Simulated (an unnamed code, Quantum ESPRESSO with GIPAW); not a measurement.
# From a shielding tensor to span, skew and asymmetry: 19F in K3ScF6

A GIPAW calculation (PBEsol, plane-wave PAW, Quantum ESPRESSO with GIPAW in a patched development version; no macroscopic shape term) gives this shielding tensor, in ppm and Cartesian axes, for one F site of K3ScF6 (atom 5; bound to ScK5; site symmetry 4mm):

```
     83.54        0.00        0.00
      0.00       83.54        0.00
      0.00        0.00      363.19
```

The cell is the Fm-3m form of a database entry, atoms and cell relaxed, static and at 0 K.

To turn shieldings into shifts, lines fitted to measured solids are used. 19F bound to cations with low empty d or f shells (Ca, Sc, Ti, La and kin; for O also their heavier kin), which semilocal functionals deshield too much: δ = (44.2 − σ) / 1.409, zero at CFCl3, fitted to 5 measured values, from CaF2, LaF3 and ScF3, with a scatter of 5.3 ppm r.m.s., on σ without the shape term. Kinds of site that fitted badly were split off after the misses were seen, so the scatter is that of the points kept.

**Task.** Find the isotropic shielding, the principal values, span and skew, and the reduced anisotropy and asymmetry, and turn them into shifts.

1. The isotropic value is a third of the trace: (83.54 + 83.54 + 363.19) / 3 = 176.8 ppm.

2. Line positions depend to first order on the symmetric part alone, (σ + σᵀ)/2, which here differs from the tensor by rounding at most. Less the isotropic value it is

```
    -93.22        0.00        0.00
      0.00      -93.22        0.00
      0.00        0.00      186.43
```

3. For this traceless matrix D, let p = tr(D²)/6 = 8689 and q = det(D)/2 = 809992. With φ = arccos(q / p^(3/2)) / 3 = 0.00°, the eigenvalues are 2√p cos(φ + 120°·m): 186.4, -93.2 and -93.2. So σ11 = 83.5, σ22 = 83.5 and σ33 = 363.2 ppm.

4. Span Ω = σ33 − σ11 = 279.6 ppm. Skew κ = 3(σ_iso − σ22)/Ω = 1.00.

5. In the Haeberlen order, zz is the value farthest from σ_iso (363.2), yy the nearest (83.5). The reduced anisotropy is σ_zz − σ_iso = 186.4 ppm and η = (σ_yy − σ_xx)/(σ_zz − σ_iso) = 0.00. η = 0 and κ = ±1 follow from the axis through the site.

6. On the shift scale δ = (44.2 − σ) / 1.409: δ_iso = -94.0 ppm, δ11 = -27.9, δ22 = -27.9, δ33 = -226.3 ppm. From the shielding alone, a static powder pattern of a rigid site has its edges at δ11 and δ33 and its peak at δ22; dipolar couplings among these abundant spins would blur it. The line's scatter, 5.3 ppm, is the least error to expect on δ_iso. The slope was fitted to isotropic values, so its use on principal values is an assumption.

Wall times in the study that this comes from, which may hold more runs than are used here (PBEsol, K3ScF6, 10 atoms, k-mesh 3×3×3, cutoff 60 Ry), all on 4 MPI ranks of Arm Neoverse V2, shared host:

| program | run | wall time |
| --- | --- | --- |
| Quantum ESPRESSO | SCF | 25 s |
| Quantum ESPRESSO's gipaw.x | NMR shieldings | 4.5 min |

Each time is that of one step. Some steps read the files of earlier runs, which need not all be listed here.

[Banner, clock, file and message-heading lines were taken out of the pw.x and gipaw.x logs.]

[Logs are printed without paths, hosts, clocks, repeated set-up lines and the standing remarks that a program may print on its own settings, such as how far it seeks lower states.]

[Hosts, paths, dates, database ids (printed as entryN), source tags and the programs' standing remarks are cut or masked in the printed files.]

[This study's Quantum ESPRESSO runs used a patched development version (8.0dev).]
